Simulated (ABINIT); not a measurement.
# Excitons of GaAs (F-43m) on ever denser meshes, part 3 of 3

Aim: follow the lowest exciton of GaAs (F-43m) as the mesh is refined.

ABINIT 10.8.3; PBE and many-body steps on it, plane waves. Known limits of the many-body steps: not at the basis limit; screening runs away on this mesh; no spin-orbit coupling; coarse k mesh; bindings not settled in the k mesh.

So far. Step 12 (k mesh (10×10×10)): The lowest state lies at 1.125 eV, 0.007 eV under the direct gap. Step 13 (Empty states on the mesh, 12×12×12 mesh, 34 bands): On this mesh the gap is 0.508 eV.

**14. k mesh (12×12×12)**

This step: Bethe-Salpeter equation on PBE with a scissors shift, plane waves, norm-conserving pseudopotentials.

File run.abi:

```
acell 3*1.0 Angstrom
rprim 
  0.000000000000 2.826850000000 2.826850000000
  2.826850000000 0.000000000000 2.826850000000
  2.826850000000 2.826850000000 0.000000000000
ntypat 2
znucl 31 33
natom 2
typat 1 2
xred 
  0.000000000000 0.000000000000 0.000000000000
  0.250000000000 0.250000000000 0.250000000000
pp_dirpath "pseudos"
pseudos "Ga.upf, As.upf"
ecut 45
ngkpt 12 12 12
nshiftk 1
shiftk 0 0 0
kptopt 1
chksymbreak 0
istwfk *1
occopt 1
irdwfk 1
optdriver 99
bs_calctype 1
mbpt_sciss 0.625 eV
bs_loband 20
nband 23
bs_exchange_term 1
bs_coulomb_term 21
bs_coupling 0
bs_algorithm 1
bs_freq_mesh 0 4 0.05 eV
zcut 0.1 eV
ecuteps 3
ecutwfn 22.5
inclvkb 2
mdf_epsinf 140.68
irdden 1
indata_prefix "in"
outdata_prefix "out"
tmpdata_prefix "tmp"
```

Launch:

```bash
$ OMP_NUM_THREADS=1 mpirun -n 4 abinit run.abi > log
```

Numbers of over 12 decimals in the logs are rounded to 6 here.

The program printed:

```text
.Version 10.8.3 of ABINIT. v10.8.2 released Aug 2026.

 Symmetries : space group F-4 3 m (#216); Bravais cF (face-center cubic)
[... echo of the input left out ...]
== DATASET  1 ==================================================================
-   mpi_nproc: 4, omp_nthreads: 1 (-1 if OMP is not activated)

--- !DatasetInfo
iteration_state: {dtset: 1, }
dimensions: {natom: 2, nkpt: 72, mband: 23, nsppol: 1, nspinor: 1, nspden: 1, mpw: 1588, }
cutoff_energies: {ecut:  22.5, pawecutdg:  -1.0, }
[...]
Writing KS-RPA macroscopic dielectric function without local fields to file: out_RPA_NLF_MDF
 Writing GW-RPA macroscopic dielectric function without local fields to file: out_GW_NLF_MDF
 Writing EXC Macroscopic dielectric function to file: out_EXC_MDF

== END DATASET(S) ==============================================================
================================================================================

 -outvars: echo values of variables after computation  --------
           etotal      0.0000000000E+00
            nband          23
             nkpt          72
          spgroup         216
 [... the other variables as echoed above ...]

 Calculation completed.
```

The job ended after 21 min (4 MPI ranks of Arm Neoverse V1, shared host; peak memory 2.3 GiB; 83 min of CPU time).

Numbers from this step:

* direct gap of the transition levels: 1.133 eV
* transitions in the window: 5184
* first strong exciton (over a fiftieth of the strongest listed): 1.126 eV
* lowest state: 1.126 eV
* binding of the lowest state below the direct gap: 0.006510 eV
* Coulomb term of one mesh cell: 0.006802 eV

The binding is 0.96 times the screened Coulomb term of one mesh cell (0.01 eV), so it is not shown settled.

The lowest state lies at 1.126 eV, 0.007 eV under the direct gap.

Mean over the three Cartesian directions of q; broadening 0.1 eV; transition window only. Limits: finite bands, cutoff and mesh; no spin-orbit coupling; exciton not shown settled in the k mesh. ε₂ against photon energy; read off at these points:

| photon energy (eV) | BSE | no electron-hole interaction | Kohn-Sham, no shift |
| --- | --- | --- | --- |
| 0.00 | 0 | 0 | 0 |
| 0.15 | 0.0761 | 0.074 | 0.663 |
| 0.25 | 0.133 | 0.129 | 1.48 |
| 0.40 | 0.241 | 0.234 | 5.70 |
| 0.55 | 0.410 | 0.396 | 10.6 |
| 0.70 | 0.733 | 0.705 | 2.83 |
| 0.80 | 1.18 | 1.13 | 1.57 |
| 0.95 | 3.19 | 3.00 | 1.05 |
| 1.10 | 11.9 | 11.4 | 1.11 |
| 1.15 | 12.1 | 12.2 | 1.24 |
| 1.25 | 5.22 | 5.48 | 1.80 |
| 1.35 | 2.42 | 2.49 | 3.46 |
| 1.50 | 1.30 | 1.3 | 6.58 |
| 1.65 | 1.13 | 1.10 | 3.06 |
| 1.75 | 1.29 | 1.23 | 3.22 |
| 1.90 | 2.28 | 2.12 | 7.11 |
| 2.05 | 6.80 | 6.30 | 16.7 |
| 2.10 | 7.34 | 7.19 | 18.9 |
| 2.20 | 4.13 | 4.14 | 14.0 |
| 2.30 | 3.13 | 3.01 | 8.80 |
| 2.45 | 4.81 | 4.38 | 10.3 |
| 2.60 | 14.0 | 12.6 | 11.4 |
| 2.70 | 19.1 | 17.8 | 11.7 |
| 2.75 | 20.1 | 19.4 | 12.1 |
| 2.85 | 11.7 | 11.9 | 12.4 |
| 3.00 | 10.4 | 9.81 | 12.6 |
| 3.15 | 11.4 | 10.8 | 11.5 |
| 3.25 | 11.9 | 11.5 | 9.43 |
| 3.40 | 13.0 | 12.4 | 10.1 |
| 3.55 | 12.5 | 12.1 | 13.1 |
| 3.70 | 14.0 | 13.7 | 16.3 |
| 3.80 | 10.5 | 10.6 | 18.9 |
| 3.95 | 9.67 | 9.39 | 18.7 |

The window of bands is narrower than in the first exciton run, so this row is not like for like with it.

**15. Triplet (no exchange term)**

Edit run.abi of step 14 so:

```diff
@@ -15,3 +15,3 @@
 ecut 45
-ngkpt 12 12 12
+ngkpt 4 4 4
 nshiftk 1
@@ -27,5 +27,5 @@
 bs_loband 20
-nband 23
-bs_exchange_term 1
-bs_coulomb_term 21
+nband 24
+bs_exchange_term 0
+bs_coulomb_term 11
 bs_coupling 0
@@ -37,4 +37,3 @@
 inclvkb 2
-mdf_epsinf 140.68
-irdden 1
+irdscr 1
 indata_prefix "in"
```

The program printed:

```text
.Version 10.8.3 of ABINIT. v10.8.2 released Aug 2026.

 Symmetries : space group F-4 3 m (#216); Bravais cF (face-center cubic)
[... echo of the input left out ...]
== DATASET  1 ==================================================================
-   mpi_nproc: 4, omp_nthreads: 1 (-1 if OMP is not activated)

--- !DatasetInfo
iteration_state: {dtset: 1, }
dimensions: {natom: 2, nkpt: 8, mband: 24, nsppol: 1, nspinor: 1, nspden: 1, mpw: 1588, }
cutoff_energies: {ecut:  22.5, pawecutdg:  -1.0, }
[...]
Writing KS-RPA macroscopic dielectric function without local fields to file: out_RPA_NLF_MDF
 Writing GW-RPA macroscopic dielectric function without local fields to file: out_GW_NLF_MDF
 Writing EXC Macroscopic dielectric function to file: out_EXC_MDF

== END DATASET(S) ==============================================================
================================================================================

 -outvars: echo values of variables after computation  --------
           etotal      0.0000000000E+00
            nband          24
             nkpt           8
          spgroup         216
 [... the other variables as echoed above ...]

 Calculation completed.
```

It took 7.5 s on 4 MPI ranks; peak memory 0.39 GiB.

The lowest triplet lies at 1.099 eV; without spin-orbit coupling triplets are dark, so no spectrum is read.

**16. First band above the last**

Edit run.abi of step 15 so:

```diff
@@ -26,5 +26,5 @@
 mbpt_sciss 0.625 eV
-bs_loband 20
+bs_loband 25
 nband 24
-bs_exchange_term 0
+bs_exchange_term 1
 bs_coulomb_term 11
@@ -33,3 +33,3 @@
 bs_freq_mesh 0 4 0.05 eV
-zcut 0.1 eV
+zcut 0.15 eV
 ecuteps 3
```

The program printed:

```text
.Version 10.8.3 of ABINIT. v10.8.2 released Aug 2026.

 Symmetries : space group F-4 3 m (#216); Bravais cF (face-center cubic)
================================================================================
 Values of the parameters that define the memory need of the present run
     intxc =       0    ionmov =       0      iscf =       7    lmnmax =       6
     lnmax =       6     mgfft =      36  mpssoang =       3    mqgrid =    3001
     natom =       2  nloc_mem =       1    nspden =       1   nspinor =       1
    nsppol =       1      nsym =      24    n1xccc =    2501    ntypat =       2
    occopt =       1   xclevel =       2
-    mband =          24        mffmem =           1         mkmem =           2
       mpw =        1588          nfft =       46656          nkpt =           8
================================================================================
  Rough estimation (10% accuracy) of disk space for files :
================================================================================

--------------------------------------------------------------------------------
------------- Echo of variables that govern the present computation ------------
--------------------------------------------------------------------------------
 -outvars: echo values of preprocessed input variables --------
            acell      1.8897261259E+00  1.8897261259E+00  1.8897261259E+00 Bohr

     bs_algorithm           1
     bs_freq_mesh      0.00000000E+00  1.46997289E-01  1.83746611E-03 Hartree
        bs_loband          25
      chksymbreak           0
             ecut      2.25000000E+01 Hartree
          ecuteps      3.00000000E+00 Hartree
          ecutwfn      2.25000000E+01 Hartree
-          fftalg         312
           irdscr           1
[...]
Together with 24 symmetry operations and time-reversal symmetry
 yields    64 points in the full Brillouin Zone.

 vcoul_init : cutoff-mode = AUXILIARY_FUNCTION
 q-points for optical limit:   1
     1)      0.000010    0.000020    0.000030
 setmesh: FFT mesh size selected  =    24x   24x   24
          total number of points  =        13824

 ==== Fundamental parameters for the solution of the Bethe-Salpeter equation: ====
 Algorithm: Direct diagonalization.
 Dimension of the v, W matrices,  npweps  = 65
 Cutoff for the wavefunctions,    npwwfn  = 1471
 Number of k-points in the IBZ,   nkibz   = 8
 Highest empty band included,     nband   = 24
 === Spin UP ===
 Number of resonant transitions          0
 Lowest occupied state                   25
 Highest occupied state                  22
 Lowest unoccupied state                 23
 Highest unoccupied state                24
 Minimum frequency [eV]           Emin    =   0.00
 Maximum frequency [eV]           Emax    =   4.00
 Frequency step [eV]              dE      =   0.05
 Lorentzian broadening [eV]       eta     =   0.15
 RPA L0 with KS energies and KS wavefunctions
 Scissors operator energy [eV] =          0.62
 Local fields effects (v term) included
 Excitonic effects (W term) included
 Full W_GG' included
 W is read from an external SCR file
 Resonant-only calculation (Hermitian case)

 Calculating epsilon_Macro(q-->0,w), along the following directions:
 q = (  0.981728  0.000000  0.000000) [r.l.u.]
 q = (  0.000000  0.981728  0.000000) [r.l.u.]
 q = (  0.000000  0.000000  0.981728) [r.l.u.]
 q = (  0.000000  0.850201  0.850201) [r.l.u.]
 q = (  0.850201  0.000000  0.850201) [r.l.u.]
 q = (  0.850201  0.850201  0.000000) [r.l.u.]
 Number of electrons calculated from density =   43.3868; Expected =   44.0000
 average of density, n =  0.142306
 r_s =    1.1882
 omega_plasma =   36.3887 [eV]

. Writing resonant excitonic Hamiltonian on file out_BSR; file size=   0.00 [Gb].

--- !ERROR
message: |
    Wrong number of transitions: my_hsize= 0

--- !ERROR
message: |
    Wrong number of transitions: my_hsize= 0

--- from the log ---
Wrong number of transitions: my_hsize= 0
```

Wall time 2.7 s (4 MPI ranks); peak memory 0.11 GiB.

The run stopped with an error after 2.7 s.

The program's words: Wrong number of transitions: my_hsize= 0

The fault put into this input: a window without a filled band.

**17. The runs together**

Times are wall times on 4 MPI ranks of Arm Neoverse V1, shared host, good to a factor of about two.

| run | mesh | transitions | broadening (eV) | direct gap (eV) | lowest state (eV) | binding (eV) | mesh cell's term (eV) | tallest peak (eV) | height | time |
| --- | --- | --- | --- | --- | --- | --- | --- | --- | --- | --- |
| excitons | 4×4×4 | 384 | 0.1 | 1.133 | 1.122 | 0.011 | 0.020 | 1.10 | 343 | 7.5 s |
| model screening | 4×4×4 | 192 | 0.1 | 1.133 | 1.127 | 0.006 | 0.020 | 1.15 | 321 | 4.5 s |
| k mesh (6×6×6) | 6×6×6 | 648 | 0.1 | 1.133 | 1.123 | 0.010 | 0.014 | 1.10 | 94.9 | 19 s |
| k mesh (8×8×8) | 8×8×8 | 1536 | 0.1 | 1.133 | 1.124 | 0.009 | 0.010 | 1.10 | 40.0 | 84 s |
| k mesh (10×10×10) | 10×10×10 | 3000 | 0.1 | 1.133 | 1.125 | 0.007 | 0.008 | 2.75 | 27.4 | 5.9 min |
| k mesh (12×12×12) | 12×12×12 | 5184 | 0.1 | 1.133 | 1.126 | 0.007 | 0.007 | 2.75 | 20.1 | 21 min |
| triplet (no exchange term) | 4×4×4 | 384 | 0.1 | 1.133 | 1.099 | 0.034 | 0.020 | - | - | 7.5 s |

**18. Results**

```yaml
excitons: lowest state 1.122 eV (not settled in the k mesh)
model_screening: lowest state 1.127 eV (not settled in the k mesh)
k_mesh_6x6x6: lowest state 1.123 eV (not settled in the k mesh)
k_mesh_8x8x8: lowest state 1.124 eV (not settled in the k mesh)
k_mesh_10x10x10: lowest state 1.125 eV (not settled in the k mesh)
k_mesh_12x12x12: lowest state 1.126 eV (not settled in the k mesh)
triplet_no_exchange_term: lowest state 1.099 eV (not settled in the k mesh)
```

On the 4×4×4 mesh the lowest exciton lies at 1.122 eV, 0.011 eV below the direct gap; one cell of the mesh carries a screened Coulomb term of 0.02 eV, so this binding is not shown settled. Between the two densest meshes the binding falls by 0.72 of the fall in the mesh cell's term (the screened Coulomb energy of a charge repeated on the supercell that the mesh stands for). The binding is still 1.0 times that term, so the mesh does not resolve the exciton and no limit can be drawn. Model screening, against «excitons (4×4×4)»: the lowest state stays within 0.01 eV (keys changed: nband, bs_coulomb_term, irdscr, mdf_epsinf and irdden). k mesh (6×6×6), against «model screening (4×4×4)»: the lowest state stays within 0.01 eV (keys changed: ngkpt). k mesh (8×8×8), against «k mesh (6×6×6)»: the lowest state stays within 0.01 eV (keys changed: ngkpt). k mesh (10×10×10), against «k mesh (8×8×8)»: the lowest state stays within 0.01 eV (keys changed: ngkpt). k mesh (12×12×12), against «k mesh (10×10×10)»: the lowest state stays within 0.01 eV (keys changed: ngkpt). Triplet (no exchange term), against «excitons (4×4×4)»: the lowest state moves by −0.024 eV (keys changed: bs_exchange_term). Triplets are dark. Lines within a few meV of each other can be one level split by numerical noise, or distinct levels. Screening is static and electronic alone, and only transitions inside the band window count. The 4×4×4 mesh is coarse for this cell, which bears on the long-range parts of exchange and screening. The many-body steps are scalar-relativistic: spin-orbit coupling is not in them.

[Paths, hosts, dates, memory and timing lines, banners, echoed tables and standing remarks are left out of the program output.]

[Logs are printed without paths, hosts, clocks, repeated set-up lines and the standing remarks that a program may print on its own settings, such as how far it seeks lower states.]

[Runs of the session that timed out or met a known fault of the program may be left out.]

[Hosts, paths, dates, database ids (printed as entryN), source tags and the programs' standing remarks are cut or masked in the printed files.]

[G0W0 gaps are taken among the corrected bands and points alone; a level outside them can change the order at an edge.]

[Where the unnamed code stands beside ABINIT at settings called matched, ABINIT's density can come from a denser mesh and the files from another edition; pairs whose starting gaps differed by over 0.03 eV were left out, so agreement reads better than it is.]
